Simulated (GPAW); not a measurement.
# CdF2: what the settings do to the optical spectrum, part 2 of 2

Settings are changed, step by step, from a base run on CdF2.

GPAW 26.7.0; DFT, LDA, plane-wave PAW (GPAW data sets), scalar-relativistic, RPA, optical limit.

So far, electronic dielectric constant ε∞, mean over x, y and z (by symmetry where fewer were run): step 4 (dielectric function, RPA) 2.76.

### Step 8. Coarser mesh, 8×8×8

The spectrum is a sum over the zone, so the mesh is the first thing to converge.

This step: DFT, LDA, plane-wave PAW (GPAW data sets), scalar-relativistic, bands at fixed density (GPAW 26.7.0).

The input, nscf.py:

```python
from ase.dft.bandgap import bandgap
from gpaw import GPAW, FermiDirac

calc = GPAW('gs.gpw').fixed_density(kpts={'size': (8, 8, 8), 'gamma': True}, nbands=40, convergence={'bands': 34},
                                    occupations=FermiDirac(0.001), txt='nscf.txt')
print('gap (eV)', bandgap(calc, output=None)[0])
print('direct gap (eV)', bandgap(calc, direct=True, output=None)[0])
print('top band over the Fermi level (eV)', min(calc.get_eigenvalues(kpt=k)[33] for k in range(len(calc.get_ibz_k_points()))) - calc.get_fermi_level())
calc.write('full.gpw', mode='all')
```

Started as:

```console
> OMP_NUM_THREADS=1 python nscf.py
```

Numbers of over 12 decimals in the logs are rounded to 6 here.

What it wrote:

```text
Diagonalizing LCAO Hamiltonian
Converting LCAO to pw mode
convergence criteria:
- Maximum integral of absolute [eigenst]ate change: 4e-08 eV^2 / valence electron
maximum number of iterations: 150

SCF iterations
|iter     |      energy | eigst |  dens |
|iter:   1||             | +3.27 |       |
|iter:   2||             | +1.69 |       |
|iter:   3||             | +0.66 |       |
[...]
|iter:  12||             | -6.19 |       |
|iter:  13||             | -6.85 |       |
|iter:  14||             | -7.45c|       |
SCF steps: 14
  __  _  _
 | _ |_)|_||  |
 |__||  | ||/\| - 26.7.0

Versions:
  Python: 3.12.14
  ASE:    3.29.0
  Numpy:  2.5.5
  Scipy:  1.18.1
  Libxc:  7.0.0

Input parameters:
  mode=PW(ecut=500.0),
  convergence={'bands': 34},
  gpts=array([20, 20, 20]),
  kpts=MonkhorstPack(size=(8, 8, 8), gamma=True),
  maxiter=150,
  nbands=40,
  occupations=Occupations(name='fermi-dirac', width=0.001, fixmagmom=False),
  parallel={},
  xc=XC(name='LDA')

--- standard output ---
gap (eV) 2.775428
direct gap (eV) 3.218371
top band over the Fermi level (eV) 34.033843
```

Elapsed: 22 s, on 1 thread of Arm Neoverse V2, shared host; peak memory 0.16 GiB.

Against step 3 (now k-mesh 8×8×8), the gap on the k-mesh stays at 2.78 eV.

### Step 9. Dielectric function on the coarser mesh, 8×8×8

A change of the response mesh tests the sum over the zone.

This step: DFT, LDA, plane-wave PAW (GPAW data sets), scalar-relativistic, RPA, optical limit (GPAW 26.7.0).

The input, df.py:

```python
from gpaw.response.df import DielectricFunction

df = DielectricFunction('full.gpw', frequencies={'type': 'nonlinear', 'domega0': 0.03, 'omega2': 8},
                        ecut=50,
                        eta=0.15,
                        nbands=34,
                        txt='df.txt')
for direction in ['x']:
    df.get_dielectric_function(xc='RPA', direction=direction, filename=f'df_{direction}.csv')
```

Started as:

```console
> OMP_NUM_THREADS=1 python df.py
```

What it wrote:

```text
Using integrator: PointIntegrator
NonLinearFrequencyDescriptor(from 0.000 to 60.499 eV, 489 points)
Nonperiodic BCs:  [False False False]
Using integrator: PointIntegrator
NonLinearFrequencyDescriptor(from 0.000 to 60.499 eV, 489 points)
Nonperiodic BCs:  [False False False]

Calculating chi0 body with:
    Ground state adapter containing:
    Number of spins: 1
    Number of kpoints: 512
    Number of irreducible kpoints: 29
    Number of completely occupied states: 13
    Number of partially occupied states: 13

    Linear response parametrization:
    q_c: [0.0, 0.0, 0.0]
[...]
Calculating chi0 optical extensions with:
    Ground state adapter containing:
    Number of spins: 1
    Number of kpoints: 512
    Number of irreducible kpoints: 29
    Number of completely occupied states: 13
    Number of partially occupied states: 13

    Linear response parametrization:
    Number of frequency points: 489
    Planewave cutoff: 50.0
    Number of bands: 34
    Number of planewaves: 27
    Broadening (eta): 0.15
Integrating chi0 head and wings.

Symmetries of q_c:
    Direct symmetries (Uq -> q): 48
    Indirect symmetries (TUq -> q): 0
In total 48 allowed symmetries.

29 groups of equivalent kpoints. 94.3359375% reduction.

Integral kind: spectral function wings
```

Wall time 4.2 s (1 thread); peak memory 0.23 GiB.

Read-outs, printed or worked out from the files:

```
electronic dielectric constant ε∞, mean over x, y and z (by symmetry where fewer were run) : 2.760
```

The sum runs over mesh points 0.25 Å⁻¹ apart with no interpolation, so peaks are partly noise of the mesh and static values carry its error.

The Im ε has structure finer than the step of the table below, so its rows give means over 0.5 eV, whole bins alone (the curve runs from 0 to 19.9 eV). Peaks (eV: height): base run 6.44: 1.48, 9.89: 2.79, 12.02: 2.30, 13.34: 2.52; dielectric function on the coarser mesh, 8×8×8 4.89: 1.40, 6.18: 1.69, 6.99: 1.69, 9.75: 2.72, 12.10: 2.36, 13.34: 2.56.

The runs together. The Im ε by photon energy; means over each step:

```csv
photon energy (eV),base run,"dielectric function on the coarser mesh, 8×8×8"
0.5,0.00409,0.00409
1.0,0.00860,0.00861
1.5,0.0141,0.0141
2.0,0.0218,0.0218
2.5,0.0343,0.0343
3.0,0.0640,0.0618
3.5,0.200,0.215
4.0,0.630,0.583
4.5,0.990,1.00
5.0,1.19,1.31
5.5,1.28,1.08
6.0,1.31,1.50
6.5,1.38,1.21
7.0,1.35,1.49
7.5,1.27,1.19
8.0,1.08,1.11
8.5,1.18,1.20
9.0,1.43,1.39
9.5,2.11,2.19
10.0,2.63,2.56
10.5,1.82,1.86
11.0,1.22,1.20
11.5,1.48,1.48
12.0,2.14,2.18
12.5,1.68,1.57
13.0,2.14,2.24
13.5,2.45,2.46
14.0,2.23,2.13
14.5,1.76,1.78
15.0,1.20,1.30
15.5,1.07,0.996
16.0,0.999,0.952
16.5,0.720,0.779
17.0,0.841,0.841
17.5,0.942,0.934
18.0,0.880,0.893
18.5,0.848,0.827
19.0,0.704,0.713
19.5,0.720,0.741
```

ε∞ stays at 2.76 and the centre of weight of the strongest loss peak stays at 16.4 eV, in 21 % of the base run's time with the bands' step included (this step alone took 4.2 s, against 13 s).

### Step 10. Cost and result

Times include the step that made the bands; memory is that of the last step alone.

Times are for 1 thread of Arm Neoverse V2, shared host. Results by setting:

```csv
no.,run,"electronic dielectric constant ε∞, mean over x, y and z (by symmetry where fewer were run)",time,memory (GiB)
1,"dielectric function, RPA",2.760,2 min,0.24
2,"broadening, 0.3 eV",2.758,2 min,0.24
3,fewer bands,2.583,2 min,0.24
4,scissors of 2 eV,2.462,2 min,0.24
5,"dielectric function on the coarser mesh, 8×8×8 (k not converged)",2.760,26 s,0.23
```

### Step 11. Results

```
electronic dielectric constant ε∞, mean over x, y and z (by symmetry where fewer were run) (RPA) : 2.76
main peak of Im epsilon, first axis                                                              : 9.91 eV
centre of weight of the strongest loss peak in the window, first axis                            : 16.4 eV
```

In words: ε∞ moves most in “scissors of 2 eV” (-11 %) and “fewer bands” (-6 %). It changes by under 1 % in “broadening, 0.3 eV” and “dielectric function on the coarser mesh, 8×8×8”. On the mesh the gap is 2.78 eV and the least direct gap 3.22 eV, so on this mesh the band edges lie at different points. Across the runs of step 10 the electronic dielectric constant ε∞, mean over x, y and z (by symmetry where fewer were run) runs from 2.46 (scissors of 2 eV) to 2.76 (dielectric function on the coarser mesh, 8×8×8 (k not converged)), while the wall time spans a factor of 4.7. Excitons and phonon-assisted transitions are missing; LDA gaps are as a rule too small, which pulls the onset down and ε∞ up. The sum runs over mesh points, so small or evenly spaced maxima can still be ripples of the mesh. In this version of GPAW the matrix elements of the optical limit are incomplete, which can lower ε − 1 by up to a tenth where first-row anions or d states rule, and shift it by more in d metals.

[Machine, clock and banner lines and Python warnings are left out of the logs.]

[Logs are printed without paths, hosts, clocks, repeated set-up lines and the standing remarks that a program may print on its own settings, such as how far it seeks lower states.]

[Hosts, paths, dates, database ids (printed as entryN), source tags and the programs' standing remarks are cut or masked in the printed files.]
